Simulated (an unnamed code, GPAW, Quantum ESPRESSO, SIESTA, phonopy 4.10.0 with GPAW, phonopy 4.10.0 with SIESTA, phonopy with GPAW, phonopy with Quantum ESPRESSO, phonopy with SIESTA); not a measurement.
# ZnO (zincite): modes at Γ in several programs, part 2 of 2

Is this structure of ZnO (zincite) stable at the zone centre, and do the programs agree?

Quantum ESPRESSO 7.5; DFT LDA, plane waves, GBRV ultrasoft pseudopotentials (first level; the others are named where they enter).

So far, highest optical zone-centre mode (no LO-TO term) (cm⁻¹): step 5 (force constants by phonopy, Quantum ESPRESSO LDA (own cell)) 555.

## (8) Force constants by phonopy, GPAW LDA (own cell)

Level of this step: DFT LDA, scalar-relativistic, plane waves, GPAW PAW setups (phonopy 4.10.0 with GPAW).

phonons.py

```python
import numpy as np
import phonopy

ph = phonopy.load('phonopy_disp.yaml', produce_fc=False, is_nac=False)
f = np.load('forces.npy')
ph.forces = f - f.mean(axis=1, keepdims=True)
ph.produce_force_constants()
ph.symmetrize_force_constants()
ph.run_qpoints([[0, 0, 0]])
print('THz', np.round(ph.qpoints.frequencies[0], 3))
ph.set_irreps([0, 0, 0], degeneracy_tolerance=0.05)
ph.show_irreps()
```

Run with:

```bash
$ python phonons.py
```

The log of the run:

```text
THz [-0.     0.     0.     2.732  2.732  7.846 11.608 12.151 12.151 13.203
 13.203 16.689]

-------------------------------
  Irreducible representations
-------------------------------
q-point: [0. 0. 0.]
Point group: 6mm
Point group at q-point: 6mm

Original rotation matrices:

     1         2         3         4         5         6
 --------  --------  --------  --------  --------  --------
  1  0  0   1 -1  0   0 -1  0  -1  0  0  -1  1  0   0  1  0
  0  1  0   1  0  0   1 -1  0   0 -1  0  -1  0  0  -1  1  0
  0  0  1   0  0  1   0  0  1   0  0  1   0  0  1   0  0  1

     7         8         9        10        11        12
 --------  --------  --------  --------  --------  --------
  0  1  0   1  0  0   1 -1  0   0 -1  0  -1  0  0  -1  1  0
  1  0  0   1 -1  0   0 -1  0  -1  0  0  -1  1  0   0  1  0
  0  0  1   0  0  1   0  0  1   0  0  1   0  0  1   0  0  1

Transformation matrix:

 1.000  0.000  0.000
 0.000  1.000  0.000
 0.000  0.000  1.000

Rotation matrices after transformation matrix:

     E        C6        C3        C2        C3        C6
 --------  --------  --------  --------  --------  --------
  1  0  0   1 -1  0   0 -1  0  -1  0  0  -1  1  0   0  1  0
  0  1  0   1  0  0   1 -1  0   0 -1  0  -1  0  0  -1  1  0
  0  0  1   0  0  1   0  0  1   0  0  1   0  0  1   0  0  1

    sgd       sgv       sgd       sgv       sgd       sgv
 --------  --------  --------  --------  --------  --------
  0  1  0   1  0  0   1 -1  0   0 -1  0  -1  0  0  -1  1  0
  1  0  0   1 -1  0   0 -1  0  -1  0  0  -1  1  0   0  1  0
  0  0  1   0  0  1   0  0  1   0  0  1   0  0  1   0  0  1

Character table:

  1 (  -0.000): Not found. Try adjusting tolerance value in IRREPS.
    ( 3,   0.0) ( 2,   0.0) ( 0,   0.0) ( 1, 180.0) ( 0,   0.0) ( 2,   0.0)
    ( 1,   0.0) ( 1,   0.0) ( 1,   0.0) ( 1,   0.0) ( 1,   0.0) ( 1,   0.0)

  4 (   2.732): E2
    ( 2,   0.0) ( 1, 180.0) ( 1, 180.0) ( 2,   0.0) ( 1, 180.0) ( 1, 180.0)
    ( 0,   0.0) ( 0,   0.0) ( 0,   0.0) ( 0,   0.0) ( 0,   0.0) ( 0,   0.0)

  6 (   7.846): B1
    ( 1,   0.0) ( 1, 180.0) ( 1,   0.0) ( 1, 180.0) ( 1,   0.0) ( 1, 180.0)
    ( 1, 180.0) ( 1,   0.0) ( 1, 180.0) ( 1,   0.0) ( 1, 180.0) ( 1,   0.0)

  7 (  11.608): A1
    ( 1,   0.0) ( 1,   0.0) ( 1,   0.0) ( 1,   0.0) ( 1,   0.0) ( 1,   0.0)
    ( 1,   0.0) ( 1,   0.0) ( 1,   0.0) ( 1,   0.0) ( 1,   0.0) ( 1,   0.0)

  8 (  12.151): E1
    ( 2,   0.0) ( 1,   0.0) ( 1, 180.0) ( 2, 180.0) ( 1, 180.0) ( 1,   0.0)
    ( 0,   0.0) ( 0,   0.0) ( 0,   0.0) ( 0,   0.0) ( 0,   0.0) ( 0,   0.0)

 10 (  13.203): E2
    ( 2,   0.0) ( 1, 180.0) ( 1, 180.0) ( 2,   0.0) ( 1, 180.0) ( 1, 180.0)
    ( 0,   0.0) ( 0,   0.0) ( 0,   0.0) ( 0,   0.0) ( 0,   0.0) ( 0,   0.0)

 12 (  16.689): B1
    ( 1,   0.0) ( 1, 180.0) ( 1,   0.0) ( 1, 180.0) ( 1,   0.0) ( 1, 180.0)
    ( 1, 180.0) ( 1,   0.0) ( 1, 180.0) ( 1,   0.0) ( 1, 180.0) ( 1,   0.0)
```

Worked out from the results:

```yaml
highest_optical_zone_centre_mode_no_lo_to_term: 556.7 cm⁻¹
lowest_optical_zone_centre_mode: 91.15 cm⁻¹
```

No LO-TO term; unit eigenvectors of the mass-weighted matrix. Modes at Γ, with each element's share of the kinetic energy:

```csv
mode,frequency (cm⁻¹),Zn %,O %
1,0.0,80,20
2,0.0,80,20
3,0.0,80,20
4,91.2,86,14
5,91.2,86,14
6,261.7,98,2
7,387.2,20,80
8,405.3,20,80
9,405.3,20,80
10,440.4,14,86
11,440.4,14,86
12,556.7,2,98
```

The highest optical mode goes from 555.4 cm⁻¹ in the first level to 556.7 cm⁻¹, in a cell 1.5 % smaller.

## (9) Side by side: Quantum ESPRESSO LDA GBRV ultrasoft 45 (own cell) and GPAW LDA 650 (own cell)

Modes are matched by rank at each shared wavevector, so modes of unlike symmetry can be paired where their order differs.

Worked out from the results:

```yaml
root_mean_square_difference: 4.3 cm⁻¹
largest_difference: 6.32 cm⁻¹
```

Mode numbers are those of the first run; the acoustic modes at Γ are left out. Frequencies side by side, by row:

```
q (reciprocal lattice)  mode  Quantum ESPRESSO LDA GBRV ultrasoft 45 (own cell) (cm⁻¹)  GPAW LDA 650 (own cell) (cm⁻¹)
                 0 0 0     4                                                     88.91                           91.15
                 0 0 0     5                                                     88.91                           91.15
                 0 0 0     6                                                     261.2                           261.7
                 0 0 0     7                                                     393.4                           387.2
                 0 0 0     8                                                     411.6                           405.3
                 0 0 0     9                                                     411.6                           405.3
                 0 0 0    10                                                     444.6                           440.4
                 0 0 0    11                                                     444.6                           440.4
                 0 0 0    12                                                     555.4                           556.7
```

The largest difference on the solved modes is 6.3 cm⁻¹, 1.1 % of the first level's highest frequency, between 412 and 405 cm⁻¹ as paired by rank.

## (10) Relaxing the cell, SIESTA LDA DZP

A level has its own equilibrium cell, which is sought here; levels that aren't relaxed below take the first one's cell. Strictly confined atomic orbitals (DZP) keep the basis small; forces then carry an error of the basis and a ripple from the real-space grid.

This step: DFT LDA, numerical atomic orbitals (DZP), PseudoDojo norm-conserving pseudopotentials converted to PSML (SIESTA 5.4.2).

relax.py

```python
import os
import numpy as np
from ase.io import read, write
from ase.units import Rydberg
from ase.calculators.siesta import Siesta
from ase.calculators.siesta.parameters import Species
from ase.constraints import FixSymmetry
from ase.optimize import BFGS
from ase.filters import FrechetCellFilter

def calculator(label):
    return Siesta(label='siesta', directory=label, command='mpirun -n 4 siesta < PREFIX.fdf > PREFIX.out', xc='PW92', basis_set='DZP',
                  energy_shift=0.005 * Rydberg, mesh_cutoff=800 * Rydberg, spin='non-polarized', pseudo_path=os.path.abspath('pseudo'), symlink_pseudos=True,
                  species=[Species(symbol=e, basis_set='DZP', pseudopotential=e + '.psml') for e in ['Zn', 'O']],
                  fdf_arguments={'kgrid.MonkhorstPack': ['9 0 0 0.0', '0 9 0 0.0', '0 0 6 0.0'], 'SCF.DM.Tolerance': 1e-6, 'MaxSCFIterations': 200, 'SCF.MustConverge': True,
                                 'ElectronicTemperature': '0.01 eV', 'SCF.Mixer.Weight': 0.2, 'SCF.Mixer.History': 8, 'Diag.ParallelOverK': True,
                                 'Grid.CellSampling': ['0.5 0.5 0.0', '0.5 0.0 0.5', '0.0 0.5 0.5']})

atoms = read('POSCAR')
atoms.set_constraint(FixSymmetry(atoms, symprec=1e-3))
atoms.calc = calculator('relax')
opt = BFGS(FrechetCellFilter(atoms), trajectory='relax.traj')
if not opt.run(fmax=0.002, steps=80):
    raise RuntimeError('relaxation not converged')
print('cell', atoms.cell.cellpar().round(4), 'volume per atom', round(atoms.get_volume() / len(atoms), 4))
```

POSCAR

```
Zn O 
 1.0000000000000000
     3.1938872777001399    0.0000000000000000    0.0000000000000000
    -1.5969436138500697    2.7659875337460020    0.0000000000000000
     0.0000000000000000    0.0000000000000000    5.1629847000000000
 Zn  O  
   2   2
Direct
  0.3333333333333333  0.6666666666666666  0.5002808000000000
  0.6666666666666666  0.3333333333333333  0.0002808000000000
  0.6666666666666666  0.3333333333333333  0.3787292000000000
  0.3333333333333333  0.6666666666666666  0.8787291999999999
```

Run with:

```bash
$ python relax.py
```

The log of the run:

```text
[clock times left out]
Step          Energy          fmax
BFGS:    0   -12267.115133        0.066005
BFGS:    1   -12267.115200        0.057766
BFGS:    2   -12267.115400        0.018322
[...]
BFGS:    9   -12267.115636        0.002011
BFGS:   10   -12267.115637        0.000387
cell [  3.1976   3.1976   5.1377  90.      90.     120.    ] volume per atom 11.3733
```

Step by step:

```
step  energy less that of the first step (eV)  largest force (eV/Å)  volume (Å³)
   1                                   0.0000                0.0112        45.61
   2                                  -0.0001                0.0065        45.60
   3                                  -0.0003                0.0184        45.50
   4                                  -0.0003                0.0174        45.49
   5                                  -0.0004                0.0024        45.45
   6                                  -0.0004                0.0035        45.45
   7                                  -0.0004                0.0100        45.46
   8                                  -0.0005                0.0114        45.47
   9                                  -0.0005                0.0066        45.49
  10                                  -0.0005                0.0020        45.49
  11                                  -0.0005                0.0004        45.49
```

| conventional cell, symmetrised | before | after | change |
| --- | --- | --- | --- |
| a (Å) | 3.194 | 3.198 | +0.1 % |
| b (Å) | 3.194 | 3.198 | +0.1 % |
| c (Å) | 5.163 | 5.138 | -0.5 % |
| volume (Å³/atom) | 11.40 | 11.37 | -0.3 % |

The relaxed structure:

```
Zn O
1.0
     3.19760    0.00000    0.00000
    -1.59880    2.76920    0.00000
     0.00000    0.00000    5.13767
Zn O
2 2
Direct
  0.33333 0.66667 0.49950
  0.66667 0.33333 0.99950
  0.66667 0.33333 0.37933
  0.33333 0.66667 0.87933
```

Numbers from this step:

| Item | Value |
| --- | --- |
| volume per atom | 11.37 Å³ |

Its volume is 0.3 % below that of the first level.

## (11) Displaced cells, SIESTA LDA DZP (own cell)

forces.py

```python
import os
import numpy as np
from ase.io import read, write
from ase.units import Rydberg
from ase.calculators.siesta import Siesta
from ase.calculators.siesta.parameters import Species
from glob import glob

def calculator(label):
    return Siesta(label='siesta', directory=label, command='mpirun -n 4 siesta < PREFIX.fdf > PREFIX.out', xc='PW92', basis_set='DZP',
                  energy_shift=0.005 * Rydberg, mesh_cutoff=800 * Rydberg, spin='non-polarized', pseudo_path=os.path.abspath('pseudo'), symlink_pseudos=True,
                  species=[Species(symbol=e, basis_set='DZP', pseudopotential=e + '.psml') for e in ['Zn', 'O']],
                  fdf_arguments={'kgrid.MonkhorstPack': ['9 0 0 0.0', '0 9 0 0.0', '0 0 6 0.0'], 'SCF.DM.Tolerance': 1e-6, 'MaxSCFIterations': 200, 'SCF.MustConverge': True,
                                 'ElectronicTemperature': '0.01 eV', 'SCF.Mixer.Weight': 0.2, 'SCF.Mixer.History': 8, 'Diag.ParallelOverK': True,
                                 'Grid.CellSampling': ['0.5 0.5 0.0', '0.5 0.0 0.5', '0.0 0.5 0.5']})

forces = []
for name in sorted(glob('POSCAR-*')):
    atoms = read(name, format='vasp')
    atoms.calc = calculator(name.replace('POSCAR', 'disp'))
    forces.append(atoms.get_forces())
    print(name, 'energy', round(atoms.get_potential_energy(), 6), 'eV  largest force', round(float(abs(forces[-1]).max()), 5), 'eV/A', flush=True)
np.save('forces.npy', np.array(forces))
```

POSCAR

```
Zn O 
 1.0000000000000000
     3.1975974618500742    0.0000000000000000    0.0000000000000000
    -1.5987987059250373    2.7692006474725637    0.0000000000000000
     0.0000000000000000    0.0000000000000000    5.1376723000000002
 Zn  O  
   2   2
Direct
  0.3333333333333334  0.6666666666666667  0.4994988000000001
  0.6666666666666666  0.3333333333333334 -0.0005012000000000
  0.6666666666666666  0.3333333333333334  0.3793304000000001
  0.3333333333333334  0.6666666666666667  0.8793304000000001
```

displace.py

```python
import phonopy
from phonopy.interface.calculator import read_crystal_structure, write_supercells_with_displacements

cell, info = read_crystal_structure('POSCAR', interface_mode='vasp')
ph = phonopy.Phonopy(cell, supercell_matrix=[1, 1, 1], primitive_matrix='P')
ph.generate_displacements(distance=0.02)
write_supercells_with_displacements('vasp', ph.supercell, ph.supercells_with_displacements)
ph.save('phonopy_disp.yaml')
print(len(ph.supercells_with_displacements), 'displaced supercells of', len(ph.supercell), 'atoms')
```

Run with:

```bash
$ python displace.py
$ python forces.py
```

The log of the run:

```text
POSCAR-001 energy -12267.113073 eV  largest force 0.24189 eV/A
POSCAR-002 energy -12267.113123 eV  largest force 0.2274 eV/A
POSCAR-003 energy -12267.113066 eV  largest force 0.23058 eV/A
POSCAR-004 energy -12267.113019 eV  largest force 0.24439 eV/A
```

Numbers from this step:

- net force left over, by displaced cell: 1.30e-4, 1.90e-4, 8.40e-4, 7.90e-4 eV/Å

The largest force components lie between 0.23 and 0.24 eV/Å.

## (12) From forces to phonons, SIESTA LDA DZP (own cell)

phonons.py is that of step 8.

Run with:

```bash
$ python phonons.py
```

The log of the run:

```text
THz [-0.     0.     0.     2.804  2.804  8.145 12.829 13.447 13.447 14.25
 14.25  17.313]

-------------------------------
  Irreducible representations
-------------------------------
q-point: [0. 0. 0.]
Point group: 6mm
Point group at q-point: 6mm

Original rotation matrices:

     1         2         3         4         5         6
 --------  --------  --------  --------  --------  --------
  1  0  0   1 -1  0   0 -1  0  -1  0  0  -1  1  0   0  1  0
  0  1  0   1  0  0   1 -1  0   0 -1  0  -1  0  0  -1  1  0
  0  0  1   0  0  1   0  0  1   0  0  1   0  0  1   0  0  1

     7         8         9        10        11        12
 --------  --------  --------  --------  --------  --------
[...]
Transformation matrix:

 1.000  0.000  0.000
 0.000  1.000  0.000
 0.000  0.000  1.000

Rotation matrices after transformation matrix:

     E        C6        C3        C2        C3        C6
 --------  --------  --------  --------  --------  --------
[...]
sgd       sgv       sgd       sgv       sgd       sgv
 --------  --------  --------  --------  --------  --------
[...]
1  0  0   1 -1  0   0 -1  0  -1  0  0  -1  1  0   0  1  0
  0  0  1   0  0  1   0  0  1   0  0  1   0  0  1   0  0  1

Character table:

  1 (  -0.000): Not found. Try adjusting tolerance value in IRREPS.
    ( 3,   0.0) ( 2,   0.0) ( 0,   0.0) ( 1, 180.0) ( 0,   0.0) ( 2,   0.0)
    ( 1,   0.0) ( 1,   0.0) ( 1,   0.0) ( 1,   0.0) ( 1,   0.0) ( 1,   0.0)

  4 (   2.804): E2
    ( 2,   0.0) ( 1, 180.0) ( 1, 180.0) ( 2,   0.0) ( 1, 180.0) ( 1, 180.0)
[...]
6 (   8.145): B1
[...]
7 (  12.829): A1
[...]
8 (  13.447): E1
[...]
10 (  14.250): E2
[...]
12 (  17.313): B1
    ( 1,   0.0) ( 1, 180.0) ( 1,   0.0) ( 1, 180.0) ( 1,   0.0) ( 1, 180.0)
    ( 1, 180.0) ( 1,   0.0) ( 1, 180.0) ( 1,   0.0) ( 1, 180.0) ( 1,   0.0)
```

Worked out from the results:

* highest optical zone-centre mode (no LO-TO term): 577.5 cm⁻¹
* lowest optical zone-centre mode: 93.53 cm⁻¹

No LO-TO term; unit eigenvectors of the mass-weighted matrix. Modes at Γ, with each element's share of the kinetic energy:

| mode | frequency (cm⁻¹) | Zn % | O % |
| --- | --- | --- | --- |
| 1 | 0.0 | 80 | 20 |
| 2 | 0.0 | 80 | 20 |
| 3 | 0.0 | 80 | 20 |
| 4 | 93.5 | 84 | 16 |
| 5 | 93.5 | 84 | 16 |
| 6 | 271.7 | 98 | 2 |
| 7 | 427.9 | 20 | 80 |
| 8 | 448.5 | 20 | 80 |
| 9 | 448.5 | 20 | 80 |
| 10 | 475.3 | 16 | 84 |
| 11 | 475.3 | 16 | 84 |
| 12 | 577.5 | 2 | 98 |

The highest optical mode goes from 555 cm⁻¹ in the first level to 577 cm⁻¹, in a cell 0.3 % smaller, which alone would push it that way.

## (13) The two compared: Quantum ESPRESSO LDA GBRV ultrasoft 45 (own cell) and SIESTA LDA DZP (own cell)

Modes are paired by rank here, not by symmetry.

Numbers from this step:

* root-mean-square difference: 26.75 cm⁻¹
* largest difference: 36.9 cm⁻¹

Mode numbers are those of the first run; the acoustic modes at Γ are left out. Frequencies side by side, by row:

```csv
q (reciprocal lattice),mode,Quantum ESPRESSO LDA GBRV ultrasoft 45 (own cell) (cm⁻¹),SIESTA LDA DZP (own cell) (cm⁻¹)
0 0 0,4,88.91,93.53
0 0 0,5,88.91,93.53
0 0 0,6,261.2,271.7
0 0 0,7,393.4,427.9
0 0 0,8,411.6,448.5
0 0 0,9,411.6,448.5
0 0 0,10,444.6,475.3
0 0 0,11,444.6,475.3
0 0 0,12,555.4,577.5
```

The largest difference on the solved modes is 36.9 cm⁻¹, 6.6 % of the first level's highest frequency, between 412 and 449 cm⁻¹ as paired by rank.

## (14) The ladder

Results are set side by side.

Optical modes at the zone centre, no LO-TO term. Levels:

```csv
level,volume (Å³/atom),highest (cm⁻¹),median (cm⁻¹),lowest optical (cm⁻¹),imaginary modes
Quantum ESPRESSO LDA GBRV ultrasoft 45 (own cell),11.4,555.4,411.6,88.9,0
GPAW LDA 650 (own cell),11.23,556.7,405.3,91.2,0
SIESTA LDA DZP (own cell),11.37,577.5,448.5,93.5,0
```

The highest mode spans 555.4 to 577.5 cm⁻¹ over the rows.

## (15) Results

| Quantity | Value |
| --- | --- |
| space group after relaxation | P6_3mc |
| highest and lowest optical mode, Quantum ESPRESSO LDA GBRV ultrasoft 45 (own cell) | 555 and 89 cm⁻¹ |
| highest and lowest optical mode, GPAW LDA 650 (own cell) | 557 and 91 cm⁻¹ |
| highest and lowest optical mode, SIESTA LDA DZP (own cell) | 578 and 94 cm⁻¹ |
| highest optical zone-centre mode (no LO-TO term) (first level) | 555.4 cm⁻¹ |

In words: With Quantum ESPRESSO LDA the optical modes of ZnO (zincite) at the zone centre run from 89 to 555 cm⁻¹, so it is stable at Γ. Without the LO-TO term the highest polar mode is the transverse one. Each in its own relaxed cell, GPAW LDA 650 misses Quantum ESPRESSO LDA GBRV ultrasoft 45 by 0.77 %, and SIESTA LDA DZP, the farthest, misses it by 4.8 % of its highest frequency (root mean square). GPAW LDA 650 (own cell) and SIESTA LDA DZP (own cell) stand 5.5 % apart by the same measure. Where modes are paired by rank, a crossing of modes can hide larger changes than these shares show. No row of the table has an imaginary mode at the zone centre; other wavevectors were not solved. No LO-TO term was added to the displaced-cell results, so polar modes near Γ lack their splitting. These are harmonic frequencies at zero temperature: anharmonic shifts and linewidths and thermal expansion are left out. The unnamed code's run uses PAW files made for PBE under another functional.

[Host names and launcher messages were left out of these logs when they were recorded.]

[Logs are printed without paths, hosts, clocks, repeated set-up lines and the standing remarks that a program may print on its own settings, such as how far it seeks lower states.]

[Hosts, paths, dates, database ids (printed as entryN), source tags and the programs' standing remarks are cut or masked in the printed files.]
